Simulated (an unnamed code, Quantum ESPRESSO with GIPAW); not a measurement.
# B2O3: working out the 11B quadrupolar coupling

A plane-wave PAW calculation (PBEsol, the unnamed code) gives this electric field gradient, in 10²¹ V/m² and Cartesian axes, at one B site of B2O3 (atom 7; BO4; site symmetry 1):

```
     -0.8970        0.3425       -0.2171
      0.3425        0.5275        0.0331
     -0.2171        0.0331        0.3695
```

11B has spin 3/2, Q = 0.04059 barn and |γ|/2π = 13.6630 MHz/T. The cell is the Cmc2_1 form of a database entry, atoms relaxed, static and at 0 K. 

**Task.** Find C_Q, η_Q and ν_Q, and the shift and width of the central transition under fast MAS at 14.1 T and 16.4 T.

1. The tensor is symmetric and traceless. Its eigenvalues, ordered by size, are V_xx = 0.4030, V_yy = 0.6068 and V_zz = -1.0099.

2. η_Q = (V_xx − V_yy)/V_zz = 0.202.

3. C_Q = eQV_zz/h. One unit of 10²¹ V/m² with one barn gives 24.18 MHz, so C_Q = 24.18 × 0.04059 × −1.0099 = -0.991 MHz. A spectrum shows its size, not its sign.

4. ν_Q = 3C_Q/[2I(2I−1)] = 0.496 MHz in size, and P_Q = |C_Q|√(1 + η²/3) = 0.998 MHz.

5. The resonances lie at ν0 = 192.65 and 224.07 MHz, so ν_Q/ν0 is 0.003 at most and second order holds. The centre of gravity moves by δ_Q = −(3/40)(P_Q/ν0)² F × 10⁶ ppm, with F = [I(I+1) − 3/4]/[I²(2I−1)²] = 0.3333: -0.671 ppm at 14.1 T and -0.496 ppm at 16.4 T.

6. Summing the second-order term over orientations gives a full width of 1.51 ppm (0.29 kHz) and 1.12 ppm (0.25 kHz). In ppm both fall as 1/B²: (14.1/16.4)² = 0.739. The spinning rate must pass the static width for this shape to show cleanly.

Measured cost: 1.7 s on 4 threads of Arm Neoverse V1, shared host (unnamed code, SCF and fields at the nuclei, PBEsol, B2O3, 10 atoms, k-mesh 4×4×4, cutoff 420 eV).

[Banner, clock, file and message-heading lines were taken out of the pw.x and gipaw.x logs.]

[Logs are printed without paths, hosts, clocks, repeated set-up lines and the standing remarks that a program may print on its own settings, such as how far it seeks lower states.]

[Hosts, paths, dates, database ids (printed as entryN), source tags and the programs' standing remarks are cut or masked in the printed files.]

[This study's Quantum ESPRESSO runs used a patched development version (8.0dev).]
